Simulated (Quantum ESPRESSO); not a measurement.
# Cu3N: valence-band photoemission, part 8 of 20

What would valence photoemission of Cu3N look like, and what sets its shape?

Quantum ESPRESSO 7.5; DFT, PBEsol, plane waves, ultrasoft GBRV pseudopotentials, scalar-relativistic (the session's first sound run).

So far. Step 2 (The base run: self-consistent run): The run ends at a pressure of -4.01 GPa. Step 6 (With a Hubbard U: self-consistent run): The run ends at a pressure of 1.62 GPa.

The database entry behind the starting cell differs from later determinations by our own check (0.1 to 0.3 % short, probably kX units), so it need not match the best structure at ambient conditions.

**9. With a Hubbard U: bands**

Level of this step: DFT, PBEsol+U, plane waves, ultrasoft GBRV pseudopotentials, scalar-relativistic (Quantum ESPRESSO).

The bands are solved at chosen points on the fixed potential.

Contents of bands.in:

```
&control
  calculation = 'bands'
  prefix = 'pes'
  outdir = './tmp'
  pseudo_dir = './pp'
  verbosity = 'high'
/
&system
  ibrav = 0
  nat = 4
  ntyp = 3
  ecutwfc = 40.0
  ecutrho = 200.0
  occupations = 'smearing'
  nbnd = 44
  smearing = 'fd'
  degauss = 0.00147
  nspin = 2
  starting_magnetization(1) = 0.032
  starting_magnetization(2) = -0.032
/
&electrons
  conv_thr = 2.4e-08
  mixing_beta = 0.3
  electron_maxstep = 120
  diago_full_acc = .true.
/
ATOMIC_SPECIES
Cu 63.5460 cu_pbesol_v1.2.uspp.F.UPF
Cu1 63.5460 cu_pbesol_v1.2.uspp.F.UPF
N 14.0070 n_pbesol_v1.2.uspp.F.UPF
CELL_PARAMETERS angstrom
 3.807000000 0.000000000 0.000000000
 0.000000000 3.807000000 0.000000000
 0.000000000 0.000000000 3.807000000
ATOMIC_POSITIONS crystal
Cu 0.000000000 0.000000000 0.500000000
Cu1 0.000000000 0.500000000 0.000000000
Cu 0.500000000 0.000000000 0.000000000
N 0.000000000 0.000000000 0.000000000
K_POINTS crystal
92
 0.00000000 0.00000000 0.00000000 1
 0.00000000 0.03333333 0.00000000 1
 0.00000000 0.06666667 0.00000000 1
 0.00000000 0.10000000 0.00000000 1
 0.00000000 0.13333333 0.00000000 1
 0.00000000 0.16666667 0.00000000 1
 ! [... 84 more points ...]
 0.50000000 0.50000000 0.03333333 1
 0.50000000 0.50000000 0.00000000 1
HUBBARD (ortho-atomic)
U Cu-3d 6
U Cu1-3d 6
```

On the command line:

```console
$ OMP_NUM_THREADS=1 mpirun -n 4 pw.x -nk 4 -in bands.in > bands.out
```

The program printed:

```text
[banner, memory and clock lines left out]
Program PWSCF v.7.5 starts

          URL

     Atomic positions and unit cell read from directory:
     ./tmp/pes.save/

     Message from routine setup:
     using ibrav=0 with symmetry is DISCOURAGED, use correct ibrav instead

     G-vector sticks info

     bravais-lattice index     =            0
     lattice parameter (alat)  =       7.1942  a.u.
     unit-cell volume          =     372.3447 (a.u.)^3
     number of atoms/cell      =            4
     number of atomic types    =            3
     number of electrons       =        62.00
     number of Kohn-Sham states=           44
     kinetic-energy cutoff     =      40.0000  Ry
     charge density cutoff     =     200.0000  Ry
     Exchange-correlation= SLA  PW   PSX  PSC
                           (   1   4  10   8   0   0   0)
     Hubbard projectors: ortho-atomic
     Hubbard parameters of DFT+U (Dudarev formulation) in eV:
     U(Cu-3d) =  6.0000
     U(Cu1-3d) =  6.0000

     Internal variables: lda_plus_u =T, lda_plus_u_kind = 0

     Internal variables: orbital_resolved =F, hub_pot_fix =F, apply_U = F

     celldm(1)=   7.194187  celldm(2)=   0.000000  celldm(3)=   0.000000
     celldm(4)=   0.000000  celldm(5)=   0.000000  celldm(6)=   0.000000

     crystal axes: (cart. coord. in units of alat)
               a(1) = (   1.000000   0.000000   0.000000 )
               a(2) = (   0.000000   1.000000   0.000000 )
               a(3) = (   0.000000   0.000000   1.000000 )

     reciprocal axes: (cart. coord. in units 2 pi/alat)
               b(1) = (  1.000000  0.000000  0.000000 )
               b(2) = (  0.000000  1.000000  0.000000 )
               b(3) = (  0.000000  0.000000  1.000000 )

     PseudoPot. # 1 for Cu read from file:
     ./pp/cu_pbesol_v1.2.uspp.F.UPF
     Pseudo is Ultrasoft + core correction, Zval = 19.0
     Generated by new atomic code, or converted to UPF format
     Using radial grid of  867 points,  6 beta functions with:
                l(1) =   0
                l(2) =   0
                l(3) =   1
                l(4) =   1
                l(5) =   2
                l(6) =   2
     Q(r) pseudized with  8 coefficients,  rinner =    1.150   1.150   1.150
                                                       1.150   1.150

     PseudoPot. # 2 for Cu read from file:
     ./pp/cu_pbesol_v1.2.uspp.F.UPF
     Pseudo is Ultrasoft + core correction, Zval = 19.0
     Generated by new atomic code, or converted to UPF format
     Using radial grid of  867 points,  6 beta functions with:
                l(1) =   0
                l(2) =   0
                l(3) =   1
                l(4) =   1
                l(5) =   2
                l(6) =   2
     Q(r) pseudized with  8 coefficients,  rinner =    1.150   1.150   1.150
                                                       1.150   1.150

     PseudoPot. # 3 for N  read from file:
     ./pp/n_pbesol_v1.2.uspp.F.UPF
     Pseudo is Ultrasoft + core correction, Zval =  5.0
     Generated by new atomic code, or converted to UPF format
     Using radial grid of  729 points,  4 beta functions with:
                l(1) =   0
                l(2) =   0
                l(3) =   1
                l(4) =   1
     Q(r) pseudized with  8 coefficients,  rinner =    0.900   0.900   0.900

     atomic species   valence    mass     pseudopotential
     Cu               19.00    63.54600     Cu( 1.00)
     Cu1              19.00    63.54600     Cu( 1.00)
     N                 5.00    14.00700     N ( 1.00)

     Starting magnetic structure
     atomic species   magnetization
     Cu              0.032
     Cu1            -0.032
     N               0.000

     16 Sym. Ops., with inversion, found

                                    s                        frac. trans.

      isym =  1     identity

 cryst.   s( 1) = (     1          0          0      )
                  (     0          1          0      )
                  (     0          0          1      )

 cart.    s( 1) = (  1.0000000  0.0000000  0.0000000 )
                  (  0.0000000  1.0000000  0.0000000 )
                  (  0.0000000  0.0000000  1.0000000 )

      isym =  2     180 deg rotation - cart. axis [0,0,1]

 cryst.   s( 2) = (    -1          0          0      )
                  (     0         -1          0      )
                  (     0          0          1      )

 cart.    s( 2) = ( -1.0000000  0.0000000  0.0000000 )
                  (  0.0000000 -1.0000000  0.0000000 )
                  (  0.0000000  0.0000000  1.0000000 )

      isym =  3     180 deg rotation - cart. axis [0,1,0]

 cryst.   s( 3) = (    -1          0          0      )
                  (     0          1          0      )
                  (     0          0         -1      )

 cart.    s( 3) = ( -1.0000000  0.0000000  0.0000000 )
                  (  0.0000000  1.0000000  0.0000000 )
                  (  0.0000000  0.0000000 -1.0000000 )

      isym =  4     180 deg rotation - cart. axis [1,0,0]

 cryst.   s( 4) = (     1          0          0      )
                  (     0         -1          0      )
                  (     0          0         -1      )

 cart.    s( 4) = (  1.0000000  0.0000000  0.0000000 )
                  (  0.0000000 -1.0000000  0.0000000 )
                  (  0.0000000  0.0000000 -1.0000000 )

      isym =  5     180 deg rotation - cart. axis [1,0,1]

 cryst.   s( 5) = (     0          0          1      )
[...]
cart.    s( 5) = (  0.0000000  0.0000000  1.0000000 )
[...]
isym =  6     180 deg rotation - cart. axis [-1,0,1]

 cryst.   s( 6) = (     0          0         -1      )
[...]
cart.    s( 6) = (  0.0000000  0.0000000 -1.0000000 )
[...]
isym =  7      90 deg rotation - cart. axis [0,1,0]

 cryst.   s( 7) = (     0          0         -1      )
[...]
cart.    s( 7) = (  0.0000000  0.0000000  1.0000000 )
[...]
isym =  8      90 deg rotation - cart. axis [0,-1,0]

 cryst.   s( 8) = (     0          0          1      )
[...]
cart.    s( 8) = (  0.0000000  0.0000000 -1.0000000 )
[...]
isym =  9     inversion

 cryst.   s( 9) = (    -1          0          0      )
[...]
cart.    s( 9) = ( -1.0000000  0.0000000  0.0000000 )
[...]
isym = 10     inv. 180 deg rotation - cart. axis [0,0,1]

 cryst.   s(10) = (     1          0          0      )
[...]
cart.    s(10) = (  1.0000000  0.0000000  0.0000000 )
[...]
isym = 11     inv. 180 deg rotation - cart. axis [0,1,0]

[...]
Atomic wfc used for Hubbard projectors are orthogonalized

     Starting wfcs are   43 randomized atomic wfcs +    1 random wfcs

     Band Structure Calculation
     Davidson diagonalization with overlap

     Computing kpt #:     1  of    46 on this pool

     Computing kpt #:     2  of    46 on this pool

     Computing kpt #:     3  of    46 on this pool

     Computing kpt #:     4  of    46 on this pool

     Computing kpt #:     5  of    46 on this pool

     Computing kpt #:     6  of    46 on this pool

     Computing kpt #:     7  of    46 on this pool

     Computing kpt #:     8  of    46 on this pool

     Computing kpt #:     9  of    46 on this pool

     Computing kpt #:    10  of    46 on this pool

     Computing kpt #:    11  of    46 on this pool

     Computing kpt #:    12  of    46 on this pool

     Computing kpt #:    13  of    46 on this pool

     Computing kpt #:    14  of    46 on this pool

     Computing kpt #:    15  of    46 on this pool

     Computing kpt #:    16  of    46 on this pool

[...]
Computing kpt #:    39  of    46 on this pool

     Computing kpt #:    40  of    46 on this pool

     Computing kpt #:    41  of    46 on this pool

     Computing kpt #:    42  of    46 on this pool

     Computing kpt #:    43  of    46 on this pool

     Computing kpt #:    44  of    46 on this pool

     Computing kpt #:    45  of    46 on this pool

     Computing kpt #:    46  of    46 on this pool

     ethr =  3.87E-11,  avg # of iterations = 35.9

     End of band structure calculation

 ------ SPIN UP ------------

          k = 0.0000 0.0000 0.0000 (  1575 PWs)   bands (ev):

  -100.2938-100.2868-100.2865 -58.0355 -58.0351 -58.0351 -57.8254 -57.8254
   -57.8251 -57.8222 -57.8222 -57.8219  -6.3020   4.8306   4.9423   4.9423
     4.9425   5.5151   5.5153   5.8948   5.8948   5.8948   6.5119   6.5122
     6.5122   6.9926   6.9927   7.1419   7.1419   7.1421   7.1856  11.3594
    16.0353  16.0353  17.2330  17.2330  17.2331  23.0122  23.0122  23.0122
    23.1962  26.4065  26.4065  26.4065

          k = 0.0000 0.0333 0.0000 (  1575 PWs)   bands (ev):

  -100.2938-100.2868-100.2865 -58.0355 -58.0351 -58.0351 -57.8254 -57.8254
   -57.8252 -57.8222 -57.8222 -57.8219  -6.2972   4.8369   4.9364   4.9364
     4.9438   5.5136   5.5201   5.8252   5.8881   5.8881   6.5105   6.5149
     6.5149   6.9929   7.0394   7.1421   7.1562   7.1562   7.1827  11.3756
    15.9416  16.0420  17.2386  17.2386  17.3334  22.9349  22.9528  22.9528
    23.2301  26.4129  26.4689  26.4689

          k = 0.0000 0.0667 0.0000 (  1579 PWs)   bands (ev):

  -100.2937-100.2868-100.2865 -58.0354 -58.0350 -58.0350 -57.8254 -57.8254
   -57.8252 -57.8222 -57.8222 -57.8220  -6.2832   4.8539   4.9189   4.9189
     4.9476   5.4970   5.5350   5.6625   5.8699   5.8699   6.5064   6.5217
     6.5217   6.9935   7.1421   7.1478   7.1741   7.1979   7.1979  11.4227
    15.7212  16.0621  17.2553  17.2553  17.5750  22.7189  22.7883  22.7883
    23.3303  26.4322  26.6410  26.6410

          k = 0.0000 0.1000 0.0000 (  1587 PWs)   bands (ev):

  -100.2936-100.2869-100.2865 -58.0353 -58.0350 -58.0350 -57.8254 -57.8253
   -57.8253 -57.8223 -57.8223 -57.8220  -6.2601   4.8728   4.8908   4.8908
     4.9540   5.3659   5.5594   5.5671   5.8448   5.8448   6.4997   6.5297
     6.5297   6.9944   7.1421   7.1598   7.2642   7.2642   7.2686  11.4969
    15.4531  16.0959  17.2825  17.2825  17.8832  22.4011  22.5489  22.5489
    23.4924  26.4643  26.8894  26.8894

          k = 0.0000 0.1333 0.0000 (  1595 PWs)   bands (ev):

  -100.2935-100.2870-100.2865 -58.0351 -58.0349 -58.0349 -57.8256 -57.8253
[...]
23.7093  26.5093  27.1778  27.1778

          k = 0.0000 0.1667 0.0000 (  1599 PWs)   bands (ev):

  -100.2934-100.2872-100.2865 -58.0350 -58.0348 -58.0348 -57.8258 -57.8253
[...]
23.9711  26.5672  27.4729  27.4729

          k = 0.0000 0.2000 0.0000 (  1595 PWs)   bands (ev):

  -100.2932-100.2874-100.2865 -58.0347 -58.0347 -58.0347 -57.8260 -57.8253
[...]
24.2647  26.6379  27.7482  27.7482

          k = 0.0000 0.2333 0.0000 (  1595 PWs)   bands (ev):

  -100.2930-100.2876-100.2864 -58.0346 -58.0346 -58.0345 -57.8263 -57.8253
[...]
24.5722  26.7212  27.6468  27.9817

          k = 0.0000 0.2667 0.0000 (  1582 PWs)   bands (ev):

  -100.2927-100.2878-100.2864 -58.0344 -58.0344 -58.0343 -57.8266 -57.8253
[...]
24.8661  26.8167  27.4301  28.1612

          k = 0.0000 0.3000 0.0000 (  1574 PWs)   bands (ev):

  -100.2925-100.2880-100.2864 -58.0343 -58.0343 -58.0341 -57.8268 -57.8253
[...]
25.1006  26.9247  27.2698  28.2845

          k = 0.0000 0.3333 0.0000 (  1582 PWs)   bands (ev):

  -100.2922-100.2883-100.2864 -58.0342 -58.0342 -58.0339 -57.8271 -57.8253
[...]
25.2094  27.0417  27.2375  28.3594

          k = 0.0000 0.3667 0.0000 (  1594 PWs)   bands (ev):

  -100.2920-100.2885-100.2864 -58.0341 -58.0341 -58.0337 -57.8273 -57.8253
[...]
25.1509  27.1648  27.3815  28.3985

          k = 0.0000 0.4000 0.0000 (  1586 PWs)   bands (ev):

  -100.2917-100.2888-100.2864 -58.0340 -58.0340 -58.0335 -57.8275 -57.8252
[...]
24.9609  27.2912  27.6770  28.4147

          k = 0.0000 0.4333 0.0000 (  1590 PWs)   bands (ev):

  -100.2915-100.2890-100.2864 -58.0340 -58.0340 -58.0334 -57.8277 -57.8252
[...]
24.7162  27.4093  28.0671  28.4186

          k = 0.0000 0.4667 0.0000 (  1602 PWs)   bands (ev):

  -100.2913-100.2892-100.2864 -58.0339 -58.0339 -58.0333 -57.8278 -57.8252
[...]
24.5009  27.4984  28.4177  28.4177

          k = 0.0000 0.5000 0.0000 (  1622 PWs)   bands (ev):

  -100.2913-100.2892-100.2864 -58.0339 -58.0339 -58.0333 -57.8278 -57.8252
[...]
24.4105  27.5333  28.4167  28.4167

[...]
24.3834  25.8737  26.6130  28.4772

          k = 0.1667 0.1667 0.0000 (  1602 PWs)   bands (ev):

  -100.2930-100.2873-100.2867 -58.0397 -58.0345 -58.0293 -57.8293 -57.8253
[...]
24.2899  26.0532  26.6508  28.9288

          k = 0.1333 0.1333 0.0000 (  1600 PWs)   bands (ev):

  -100.2932-100.2871-100.2866 -58.0382 -58.0347 -58.0313 -57.8278 -57.8253
[...]
24.0349  26.1832  26.7370  28.1926

          k = 0.1000 0.1000 0.0000 (  1601 PWs)   bands (ev):

  -100.2935-100.2870-100.2866 -58.0370 -58.0349 -58.0330 -57.8266 -57.8253
[...]
23.7277  26.2795  26.7663  27.5220

          k = 0.0667 0.0667 0.0000 (  1589 PWs)   bands (ev):

  -100.2937-100.2868-100.2865 -58.0361 -58.0350 -58.0342 -57.8258 -57.8253
[...]
23.4518  26.3488  26.6871  26.9562

          k = 0.0333 0.0333 0.0000 (  1579 PWs)   bands (ev):

  -100.2938-100.2868-100.2865 -58.0355 -58.0350 -58.0349 -57.8254 -57.8254
[...]
23.2632  26.3921  26.5137  26.5562

          k = 0.0000 0.0000 0.0000 (  1575 PWs)   bands (ev):

  -100.2938-100.2868-100.2865 -58.0355 -58.0351 -58.0351 -57.8254 -57.8254
[...]
4.9425   5.5151   5.5153   5.8948   5.8948   5.8948   6.5119   6.5122
     6.5122   6.9926   6.9927   7.1419   7.1419   7.1421   7.1856  11.3594
    16.0353  16.0353  17.2330  17.2330  17.2331  23.0122  23.0122  23.0122
    23.1962  26.4065  26.4065  26.4065

          k = 0.0333 0.0333 0.0333 (  1587 PWs)   bands (ev):

  -100.2938-100.2868-100.2865 -58.0357 -58.0350 -58.0348 -57.8255 -57.8253
   -57.8251 -57.8223 -57.8222 -57.8219  -6.2879   4.8428   4.9142   4.9430
     4.9431   5.5197   5.5199   5.7793   5.7794   5.8960   6.5146   6.5159
     6.5161   7.0339   7.0340   7.1328   7.1782   7.2105   7.2106  11.4078
    15.9141  15.9141  17.1473  17.4343  17.4343  22.7131  22.7131  23.0649
    23.2952  26.3681  26.5930  26.5930

          k = 0.0667 0.0667 0.0667 (  1596 PWs)   bands (ev):

  -100.2936-100.2869-100.2866 -58.0368 -58.0343 -58.0340 -57.8262 -57.8253
   -57.8250 -57.8226 -57.8223 -57.8214  -6.2455   4.7613   4.9243   4.9244
[... further rows ...]
```

Wall time 29 s (4 MPI ranks of Intel Xeon Platinum 8488C (Sapphire Rapids), shared host).

Numbers from this step:

```yaml
gap_on_the_path: 0.6355 eV
least_direct_gap_on_the_path: 1.309 eV
valence_top_on_path: 6.00e-4 eV
```

Electronic bands along the path, in eV, zero at the valence-band maximum; # counts the bands kept:

| point | up #16 | up #17 | up #18 | up #19 | down #16 | down #17 | down #18 | down #19 |
| --- | --- | --- | --- | --- | --- | --- | --- | --- |
| Γ | -2.81 | -2.81 | -2.77 | 1.40 | -2.81 | -2.81 | -2.77 | 1.40 |
| 0.53 of the way | -2.48 | -2.17 | -2.17 | 2.04 | -2.48 | -2.17 | -2.17 | 2.04 |
| X | -2.81 | -1.72 | -1.72 | 2.16 | -2.81 | -1.72 | -1.72 | 2.16 |
| 0.47 of the way | -2.75 | -1.46 | -1.28 | 2.88 | -2.75 | -1.46 | -1.28 | 2.88 |
| M | -1.38 | -1.38 | -0.82 | 0.64 | -1.38 | -1.38 | -0.82 | 0.64 |
| 0.53 of the way | -2.54 | -1.78 | -1.58 | 2.58 | -2.54 | -1.78 | -1.58 | 2.58 |
| Γ | -2.81 | -2.81 | -2.77 | 1.40 | -2.81 | -2.81 | -2.77 | 1.40 |
| 0.47 of the way | -2.82 | -1.19 | -1.19 | 2.97 | -2.82 | -1.19 | -1.19 | 2.97 |
| R | 0.00 | 0.00 | 0.00 | 1.48 | 0.00 | 0.00 | 0.00 | 1.48 |
| 0.47 of the way | -2.09 | -1.43 | -0.41 | 2.84 | -2.09 | -1.43 | -0.41 | 2.84 |
| X | -2.81 | -1.72 | -1.72 | 2.16 | -2.81 | -1.72 | -1.72 | 2.16 |
| jump to R | 0.00 | 0.00 | 0.00 | 1.48 | 0.00 | 0.00 | 0.00 | 1.48 |
| 0.47 of the way | -0.98 | -0.98 | -0.28 | 1.04 | -0.98 | -0.98 | -0.28 | 1.04 |
| M | -1.38 | -1.38 | -0.82 | 0.64 | -1.38 | -1.38 | -0.82 | 0.64 |

Side by side:

| quantity | this run | base run | difference |
| --- | --- | --- | --- |
| gap on the path (eV) | 0.6355 | 0.1077 | 0.528 |
| least direct gap on the path (eV) | 1.3094 | 0.6369 | 0.672 |

One result that differs is the gap on the path, 0.635 eV against 0.108 eV.

(Part 8 of 20 ends here.)

[Logs are printed without paths, hosts, clocks, repeated set-up lines and the standing remarks that a program may print on its own settings, such as how far it seeks lower states.]

[Hosts, paths, dates, database ids (printed as entryN), source tags and the programs' standing remarks are cut or masked in the printed files.]

[Maps of the electrostatic potential energy from the unnamed code leave out the sawtooth potential of an applied field or a dipole correction, so their vacuum need not be flat; work functions include it.]

[Peak lists hold at most the 14 tallest peaks of each spectrum; further lines can be left out.]
